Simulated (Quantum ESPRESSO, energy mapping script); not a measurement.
**FeClO: energy mapping under PBE+U (4.5 eV), QE, GBRV**

Aim: the exchange couplings of FeClO from the energies of a few collinear orders, and the ordering temperature that they give.

Main program and level: Quantum ESPRESSO 7.5; PBE with U = 4.5 eV on Fe d, ortho-atomic projectors; plane waves, U on orthogonalised atomic orbitals unless named otherwise, collinear spin, no spin–orbit coupling.

The database entry behind the starting cell differs from later determinations by our own check (an axis about 3.3 % short against later determinations), so it need not match the best structure at ambient conditions.

**1. The starting structure**

Symmetry: Pmmn, No. 59, orthorhombic system. Conventional cell: a = 3.300 Å, b = 3.750 Å, c = 7.650 Å, α = 90.00°, β = 90.00°, γ = 90.00°. Nearest to Fe lie 4 O at 1.88 to 2.15 Å and 2 Cl at 2.29 Å. Nearest to Cl lie 2 Fe at 2.29 Å. Nearest to O lie 4 Fe at 1.88 to 2.15 Å. Farther neighbours and most contacts between anions are not listed.

As a file:

```cif
data_structure
_symmetry_space_group_name_H-M 'Pmmn:1'
_symmetry_Int_Tables_number 59
_cell_length_a 3.3000
_cell_length_b 3.7500
_cell_length_c 7.6500
_cell_angle_alpha 90.000
_cell_angle_beta 90.000
_cell_angle_gamma 90.000
_cell_volume 94.67
loop_
_atom_site_label
_atom_site_type_symbol
_atom_site_symmetry_multiplicity
_atom_site_Wyckoff_symbol
_atom_site_fract_x
_atom_site_fract_y
_atom_site_fract_z
_atom_site_occupancy
Fe1 Fe 2 b 0.00000 0.50000 0.09700 1
Cl1 Cl 2 a 0.50000 0.50000 0.30500 1
O1 O 2 a 0.50000 0.50000 0.91700 1
```

The U corrects the self-interaction that lets semilocal functionals spread d and f electrons too far. Its value here is typed, not computed. These runs use Quantum ESPRESSO.

**2. Probe run**

One run in the crystal's own cell, under PBE with U = 3.38 eV on Fe d, ortho-atomic projectors, Quantum ESPRESSO with GBRV potentials, shows which elements keep a moment. Transition or f elements with 0.3 μB or more enter the spin model; moments induced on other atoms do not.

pw.in

```
&control
  calculation = 'scf'
  prefix = 'pw'
  outdir = './tmp/'
  pseudo_dir = './pseudo/'
  verbosity = 'low'
/
&system
  ibrav = 0
  nat = 6
  ntyp = 3
  ecutwfc = 45
  ecutrho = 360
  nbnd = 46
  occupations = 'smearing'
  smearing = 'fd'
  degauss = 0.00367493
  nspin = 2
  starting_magnetization(1) = 0.2500
/
&electrons
  conv_thr = 1.5e-08
  electron_maxstep = 120
  mixing_beta = 0.3
  mixing_mode = 'plain'
/
ATOMIC_SPECIES
  Fe 55.8450 Fe.upf
  Cl 35.4500 Cl.upf
  O 15.9990 O.upf
CELL_PARAMETERS angstrom
  3.30000000 0.00000000 0.00000000
  0.00000000 3.75000000 0.00000000
  0.00000000 0.00000000 7.65000000
ATOMIC_POSITIONS crystal
  Fe 0.00000000 0.50000000 0.09700000
  Fe 0.50000000 0.00000000 0.90300000
  Cl 0.50000000 0.50000000 0.30500000
  Cl 0.00000000 0.00000000 0.69500000
  O 0.50000000 0.50000000 0.91700000
  O 0.00000000 0.00000000 0.08300000
K_POINTS automatic
  7 6 3 0 0 0
HUBBARD {ortho-atomic}
U Fe-3d 3.38
```

Started as:

```sh
$ OMP_NUM_THREADS=1 mpirun -n 4 pw.x -nk 4 -in pw.in > pw.out
```

The log of the run:

```text
Program PWSCF v.7.5 starts
[...]
unit-cell volume          =     638.8564 (a.u.)^3
     number of atoms/cell      =            6
[...]
number of electrons       =        58.00
     number of Kohn-Sham states=           46
     kinetic-energy cutoff     =      45.0000  Ry
     charge density cutoff     =     360.0000  Ry
     scf convergence threshold =      1.5E-08
[...]
Exchange-correlation= SLA  PW   PBE  PBE
[...]
Hubbard projectors: ortho-atomic
     Hubbard parameters of DFT+U (Dudarev formulation) in eV:
[...]
atomic species   magnetization
[...]
8 Sym. Ops., with inversion, found ( 4 have fractional translation)
[...]
number of k points=    32  Fermi-Dirac smearing, width (Ry)=  0.0037
[...]
Number of occupied Hubbard levels =   10.0000
     Atomic wfc used for Hubbard projectors are orthogonalized
[...]
iteration #  1     ecut=    45.00 Ry     beta= 0.30
[...]
Number of occupied Hubbard levels =   10.6788
[...]
total energy              =    -631.42031587 Ry
     estimated scf accuracy    <       1.45963804 Ry
     total magnetization       =    10.00 Bohr mag/cell
     absolute magnetization    =    10.00 Bohr mag/cell
     iteration #  2     ecut=    45.00 Ry     beta= 0.30
[...]
total energy              =    -631.68880170 Ry
     estimated scf accuracy    <       0.23146597 Ry
     total magnetization       =     9.38 Bohr mag/cell
     absolute magnetization    =     9.38 Bohr mag/cell
     iteration #  3     ecut=    45.00 Ry     beta= 0.30
[...]
total energy              =    -631.73167973 Ry
     estimated scf accuracy    <       0.06584163 Ry
     total magnetization       =     9.97 Bohr mag/cell
     absolute magnetization    =     9.97 Bohr mag/cell
[...]
total energy              =    -631.75329073 Ry
[...]
iteration # 11     ecut=    45.00 Ry     beta= 0.30
[...]
total energy              =    -631.75329106 Ry
     estimated scf accuracy    <       0.00000009 Ry
     total magnetization       =    10.00 Bohr mag/cell
     absolute magnetization    =    10.01 Bohr mag/cell
     iteration # 12     ecut=    45.00 Ry     beta= 0.30
[...]
Magnetic moment per site  (integrated on atomic sphere of radius R)
     atom   1 (R=0.235)  charge= 12.7351  magn=  3.7670
     atom   2 (R=0.235)  charge= 12.7351  magn=  3.7670
     atom   3 (R=0.287)  charge=  4.9813  magn=  0.2373
[...]
------------------------ ATOM    2 ------------------------
     Tr[ns(  2)] (up, down, total) =   4.97236  0.82053  5.79289
     Atomic magnetic moment for atom   2 =   4.15183
     SPIN  1
     eigenvalues:
[...]
eigenvectors (columns):
[...]
occupation matrix ns (before diag.):
[...]
SPIN  2
     eigenvalues:
[...]
eigenvectors (columns):
[...]
occupation matrix ns (before diag.):
[...]
0.081  0.000  0.000  0.215 -0.000
       0.000  0.000  0.000 -0.000  0.109
     Number of occupied Hubbard levels =   11.5858
 ------ SPIN UP ------------
          k = 0.0000 0.0000 0.0000 (  3281 PWs)   bands (ev):
   -85.1558 -85.1489 -51.1815 -51.1640 -51.1501 -51.1273 -51.0738 -51.0417
   -13.1260 -12.1725  -8.5752  -8.5514  -1.1884  -1.0785  -0.9271  -0.9253
    -0.7068  -0.3234   0.0444   0.3144   0.3744   1.2827   1.3554   2.5116
[...]
17.5517  17.7665  17.8602  18.6099  18.8336  19.1377
          k = 0.0000 0.0000 0.1438 (  3253 PWs)   bands (ev):
[...]
17.3877  17.6443  18.4804  18.5081  19.2216  19.2488
          k = 0.0000 0.1467 0.0000 (  3269 PWs)   bands (ev):
[...]
17.6977  17.9330  18.4217  18.6128  18.7939  19.6895
[...]
k = 0.0000-0.4400 0.0000 (  3252 PWs)   bands (ev):
[...]
k = 0.0000-0.4400 0.1438 (  3260 PWs)   bands (ev):
[...]
[... cut ...]
[...]
k = 0.0000-0.4400 0.0000 (  3252 PWs)   bands (ev):
[...]
k = 0.4286 0.2933 0.0000 (  3253 PWs)   bands (ev):
[...]
k = 0.4286 0.2933 0.1438 (  3244 PWs)   bands (ev):
[...]
k = 0.4286-0.4400 0.0000 (  3234 PWs)   bands (ev):
[...]
17.9824  17.9824  19.4443  19.4443  20.8504  20.8505
          k = 0.4286-0.4400 0.1438 (  3230 PWs)   bands (ev):
[...]
7.8760   7.8760   8.1136   8.1136   8.6298   8.6298   9.0200   9.0200
    10.2966  10.2966  14.6641  14.6641  15.7149  15.7149  16.8222  16.8222
    17.9333  17.9333  19.8130  19.8130  21.1531  21.1531
     the Fermi energy is     6.7649 ev
!    total energy              =    -631.75329118 Ry
     estimated scf accuracy    <          5.8E-09 Ry
     smearing contrib. (-TS)   =      -0.00006630 Ry
     internal energy E=F+TS    =    -631.75322488 Ry
     The total energy is F=E-TS. E is the sum of the following terms:
     one-electron contribution =    -695.76929685 Ry
     hartree contribution      =     367.16920550 Ry
     xc contribution           =     -92.24590111 Ry
     ewald contribution        =    -211.07461901 Ry
     Hubbard energy            =       0.16738659 Ry
     total magnetization       =    10.00 Bohr mag/cell
     absolute magnetization    =    10.01 Bohr mag/cell
     convergence has been achieved in  12 iterations
=------------------------------------------------------------------------------=
   JOB DONE.
=------------------------------------------------------------------------------=
```

Elapsed: 55 s, on 4 MPI ranks of Arm Neoverse V1, shared host; peak memory 0.89 GiB.

Spin moment in the sphere by atom:

```csv
atom,spin moment in the sphere (μB)
Fe1,3.77
Fe2,3.77
Cl3,0.24
Cl4,0.24
O5,0.42
O6,0.42
```

The run ends ferromagnetic; Fe carries the moments.

**3. Order 1: parallel, cell A of 6 atoms**

The parallel order is the zero of energy for this cell and mesh.

The potential files are GBRV's for PBE; pw.x takes the functional from them.

Changes to pw.in since step 2:

```diff
@@ -42,4 +42,4 @@
 K_POINTS automatic
-  7 6 3 0 0 0
+  6 5 3 0 0 0
 HUBBARD {ortho-atomic}
-U Fe-3d 3.38
+U Fe-3d 4.5
```

The log of the run:

```text
[banner, memory and clock lines left out]
Program PWSCF v.7.5 starts
[...]
unit-cell volume          =     638.8564 (a.u.)^3
     number of atoms/cell      =            6
[...]
number of electrons       =        58.00
     number of Kohn-Sham states=           46
     kinetic-energy cutoff     =      45.0000  Ry
     charge density cutoff     =     360.0000  Ry
     scf convergence threshold =      1.5E-08
[...]
Exchange-correlation= SLA  PW   PBE  PBE
[...]
Hubbard projectors: ortho-atomic
     Hubbard parameters of DFT+U (Dudarev formulation) in eV:
[...]
atomic species   magnetization
[...]
8 Sym. Ops., with inversion, found ( 4 have fractional translation)
[...]
number of k points=    24  Fermi-Dirac smearing, width (Ry)=  0.0037
[...]
Number of occupied Hubbard levels =   10.0000
     Atomic wfc used for Hubbard projectors are orthogonalized
[...]
iteration #  1     ecut=    45.00 Ry     beta= 0.30
[...]
Number of occupied Hubbard levels =   10.5965
[...]
total energy              =    -631.36185130 Ry
     estimated scf accuracy    <       1.51210298 Ry
     total magnetization       =    10.00 Bohr mag/cell
     absolute magnetization    =    10.00 Bohr mag/cell
     iteration #  2     ecut=    45.00 Ry     beta= 0.30
[...]
total energy              =    -631.65577932 Ry
     estimated scf accuracy    <       0.15045785 Ry
     total magnetization       =     9.93 Bohr mag/cell
     absolute magnetization    =     9.93 Bohr mag/cell
     iteration #  3     ecut=    45.00 Ry     beta= 0.30
[...]
total energy              =    -631.68250721 Ry
     estimated scf accuracy    <       0.04353377 Ry
     total magnetization       =    10.00 Bohr mag/cell
     absolute magnetization    =    10.00 Bohr mag/cell
     iteration #  4     ecut=    45.00 Ry     beta= 0.30
[...]
total energy              =    -631.69536324 Ry
     estimated scf accuracy    <       0.02027536 Ry
     total magnetization       =    10.00 Bohr mag/cell
     absolute magnetization    =    10.00 Bohr mag/cell
     iteration #  5     ecut=    45.00 Ry     beta= 0.30
[...]
total energy              =    -631.69853116 Ry
     estimated scf accuracy    <       0.00281814 Ry
     total magnetization       =    10.00 Bohr mag/cell
     absolute magnetization    =    10.00 Bohr mag/cell
     iteration #  6     ecut=    45.00 Ry     beta= 0.30
[...]
total energy              =    -631.69908631 Ry
     estimated scf accuracy    <       0.00026131 Ry
     total magnetization       =    10.00 Bohr mag/cell
     absolute magnetization    =    10.01 Bohr mag/cell
     iteration #  7     ecut=    45.00 Ry     beta= 0.30
[...]
total energy              =    -631.69919873 Ry
     estimated scf accuracy    <       0.00014709 Ry
     total magnetization       =    10.00 Bohr mag/cell
     absolute magnetization    =    10.01 Bohr mag/cell
     iteration #  8     ecut=    45.00 Ry     beta= 0.30
[...]
total energy              =    -631.69922649 Ry
     estimated scf accuracy    <       0.00000994 Ry
     total magnetization       =    10.00 Bohr mag/cell
     absolute magnetization    =    10.01 Bohr mag/cell
     iteration #  9     ecut=    45.00 Ry     beta= 0.30
[...]
total energy              =    -631.69923065 Ry
     estimated scf accuracy    <       0.00001222 Ry
     total magnetization       =    10.00 Bohr mag/cell
     absolute magnetization    =    10.01 Bohr mag/cell
     iteration # 10     ecut=    45.00 Ry     beta= 0.30
[...]
total energy              =    -631.69923344 Ry
     estimated scf accuracy    <       0.00000068 Ry
     total magnetization       =    10.00 Bohr mag/cell
     absolute magnetization    =    10.01 Bohr mag/cell
     iteration # 11     ecut=    45.00 Ry     beta= 0.30
[...]
total energy              =    -631.69923366 Ry
     estimated scf accuracy    <       0.00000002 Ry
     total magnetization       =    10.00 Bohr mag/cell
     absolute magnetization    =    10.01 Bohr mag/cell
     iteration # 12     ecut=    45.00 Ry     beta= 0.30
[...]
Magnetic moment per site  (integrated on atomic sphere of radius R)
     atom   1 (R=0.235)  charge= 12.7195  magn=  3.8098
     atom   2 (R=0.235)  charge= 12.7195  magn=  3.8098
     atom   3 (R=0.287)  charge=  4.9860  magn=  0.2240
     atom   4 (R=0.287)  charge=  4.9860  magn=  0.2240
     atom   5 (R=0.235)  charge=  5.2566  magn=  0.4000
     atom   6 (R=0.235)  charge=  5.2566  magn=  0.4000
     End of self-consistent calculation
     =================== HUBBARD OCCUPATIONS ===================
     ------------------------ ATOM    1 ------------------------
     Tr[ns(  1)] (up, down, total) =   4.97583  0.77876  5.75459
     Atomic magnetic moment for atom   1 =   4.19707
     SPIN  1
     eigenvalues:
       0.991  0.996  0.996  0.996  0.997
     eigenvectors (columns):
       0.589 -0.000  0.808  0.000 -0.000
      -0.000 -0.000  0.000 -1.000 -0.000
      -0.000 -0.000  0.000 -0.000  1.000
       0.808  0.000 -0.589 -0.000  0.000
       0.000  1.000  0.000 -0.000  0.000
     occupation matrix ns (before diag.):
       0.994 -0.000 -0.000 -0.003  0.000
      -0.000  0.996 -0.000  0.000  0.000
      -0.000 -0.000  0.997  0.000  0.000
      -0.003  0.000  0.000  0.993 -0.000
[...]
SPIN  2
     eigenvalues:
[...]
eigenvectors (columns):
[...]
occupation matrix ns (before diag.):
[...]
------------------------ ATOM    2 ------------------------
     Tr[ns(  2)] (up, down, total) =   4.97583  0.77876  5.75459
     Atomic magnetic moment for atom   2 =   4.19707
     SPIN  1
     eigenvalues:
[...]
eigenvectors (columns):
[...]
occupation matrix ns (before diag.):
[...]
SPIN  2
     eigenvalues:
[...]
eigenvectors (columns):
[...]
occupation matrix ns (before diag.):
       0.092 -0.000 -0.000  0.082  0.000
      -0.000  0.278 -0.000  0.000  0.000
      -0.000 -0.000  0.103  0.000  0.000
       0.082  0.000  0.000  0.210 -0.000
       0.000  0.000  0.000 -0.000  0.096
     Number of occupied Hubbard levels =   11.5092
 ------ SPIN UP ------------
          k = 0.0000 0.0000 0.0000 (  3281 PWs)   bands (ev):
   -85.4210 -85.4141 -51.4380 -51.4207 -51.4049 -51.3823 -51.3364 -51.3047
   -13.1089 -12.1994  -8.5463  -8.5227  -1.8214  -1.7089  -1.5383  -1.5008
    -1.3449  -1.1041  -0.7085  -0.4186  -0.4156   0.6990   1.2125   2.4981
     2.8448   2.8699   3.0721   3.6631   4.5314   4.9909   5.0210   5.1554
     5.3537   5.8115  11.3902  14.0718  14.2267  14.4695  15.6217  16.7420
    17.5675  17.7483  17.8879  18.6031  18.8253  19.1105
          k = 0.0000 0.0000 0.1438 (  3253 PWs)   bands (ev):
   -85.4210 -85.4141 -51.4380 -51.4207 -51.4048 -51.3823 -51.3364 -51.3047
   -13.1083 -12.1999  -8.6527  -8.4135  -1.8459  -1.7079  -1.5381  -1.4679
    -1.3466  -1.1040  -0.7098  -0.4185  -0.4028   0.6292   1.2193   2.5095
     2.7210   2.8361   3.3536   3.8544   4.5240   4.6293   4.9762   5.2059
     5.2697   5.8971  11.8799  13.7705  14.2733  14.3685  15.2352  16.6535
    17.3670  17.6560  18.4658  18.5055  19.2266  19.2295
          k = 0.0000 0.1760 0.0000 (  3255 PWs)   bands (ev):
[...]
17.7990  18.0282  18.3344  18.6358  18.8142  19.9447
          k = 0.0000 0.1760 0.1438 (  3264 PWs)   bands (ev):
[...]
17.3897  17.8605  18.2172  18.8293  19.1025  19.9149
          k = 0.0000 0.3520 0.0000 (  3257 PWs)   bands (ev):
[...]
17.8780  17.9475  18.9398  19.1114  19.8251  20.2017
          k = 0.0000 0.3520 0.1438 (  3266 PWs)   bands (ev):
[...]
17.8977  18.1293  18.2011  18.5063  19.8673  20.3005
          k = 0.1667 0.0000 0.0000 (  3269 PWs)   bands (ev):
[...]
17.1453  17.6105  17.6832  18.7570  19.0087  19.6118
          k = 0.1667 0.0000 0.1438 (  3266 PWs)   bands (ev):
[...]
17.1842  17.5609  17.8122  18.1490  18.4870  19.8574
          k = 0.1667 0.1760 0.0000 (  3254 PWs)   bands (ev):
[...]
16.9181  17.8726  17.9729  18.6562  19.0011  19.0213
          k = 0.1667 0.1760 0.1438 (  3257 PWs)   bands (ev):
[...]
16.9207  17.4354  18.0042  18.1581  18.8577  19.1307
[...]
[... cut ...]
[...]
k =-0.5000 0.1760 0.1438 (  3266 PWs)   bands (ev):
[...]
k =-0.5000 0.3520 0.0000 (  3258 PWs)   bands (ev):
[...]
k =-0.5000 0.3520 0.1438 (  3232 PWs)   bands (ev):
[...]
------ SPIN DOWN ----------
[...]
k = 0.3333 0.0000 0.1438 (  3258 PWs)   bands (ev):
[...]
k = 0.3333 0.1760 0.0000 (  3256 PWs)   bands (ev):
[...]
k = 0.3333 0.1760 0.1438 (  3260 PWs)   bands (ev):
[...]
k = 0.3333 0.3520 0.0000 (  3241 PWs)   bands (ev):
[...]
k = 0.3333 0.3520 0.1438 (  3235 PWs)   bands (ev):
[...]
k =-0.5000 0.0000 0.0000 (  3270 PWs)   bands (ev):
[...]
k =-0.5000 0.0000 0.1438 (  3270 PWs)   bands (ev):
[...]
17.9280  17.9280  18.7345  18.7345  19.5391  19.5391
          k =-0.5000 0.1760 0.0000 (  3256 PWs)   bands (ev):
[...]
18.0517  18.0517  18.7247  18.7247  20.1039  20.1039
          k =-0.5000 0.1760 0.1438 (  3266 PWs)   bands (ev):
[...]
17.8654  17.8654  18.3286  18.3286  20.2076  20.2076
          k =-0.5000 0.3520 0.0000 (  3258 PWs)   bands (ev):
[...]
17.8747  17.8747  19.3852  19.3852  20.8078  20.8078
          k =-0.5000 0.3520 0.1438 (  3232 PWs)   bands (ev):
   -80.1732 -80.1732 -46.3415 -46.3415 -46.3246 -46.3246 -46.1916 -46.1916
   -11.1598 -11.1598  -7.6372  -7.6372  -0.0677  -0.0677   1.8611   1.8611
     2.1654   2.1654   2.7486   2.7486   3.6090   3.6090   4.8284   4.8284
     8.1677   8.1677   8.2981   8.2981   8.7800   8.7800   9.1499   9.1499
    10.2472  10.2472  14.7418  14.7418  15.6619  15.6619  16.8488  16.8488
    17.9696  17.9696  19.7986  19.7986  20.7465  20.7465
     the Fermi energy is     6.8269 ev
!    total energy              =    -631.69923376 Ry
     estimated scf accuracy    <          6.3E-09 Ry
     smearing contrib. (-TS)   =      -0.00000092 Ry
     internal energy E=F+TS    =    -631.69923284 Ry
     The total energy is F=E-TS. E is the sum of the following terms:
     one-electron contribution =    -695.36120968 Ry
     hartree contribution      =     366.77342045 Ry
     xc contribution           =     -92.24846650 Ry
     ewald contribution        =    -211.07461901 Ry
     Hubbard energy            =       0.21164190 Ry
     total magnetization       =    10.00 Bohr mag/cell
     absolute magnetization    =    10.01 Bohr mag/cell
     convergence has been achieved in  12 iterations
```

Wall time 44 s (4 MPI ranks); peak memory 0.75 GiB.

Spin moment in the sphere by atom:

```csv
atom,spin moment in the sphere (μB)
Fe1,3.81
Fe2,3.81
Cl3,0.22
Cl4,0.22
O5,0.40
O6,0.40
```

The run ends ferromagnetic.

(Part 1 of 2 ends here.)

[Logs and program files are shortened in this print: banners, set-up blocks, solver, clock and traceback lines can be left out without a mark of their own.]

[Logs are printed without paths, hosts, clocks, repeated set-up lines and the standing remarks that a program may print on its own settings, such as how far it seeks lower states.]

[Hosts, paths, dates, database ids (printed as entryN), source tags and the programs' standing remarks are cut or masked in the printed files.]

[Where a cell is said to come from a database of computed structures, the database is the Materials Project.]
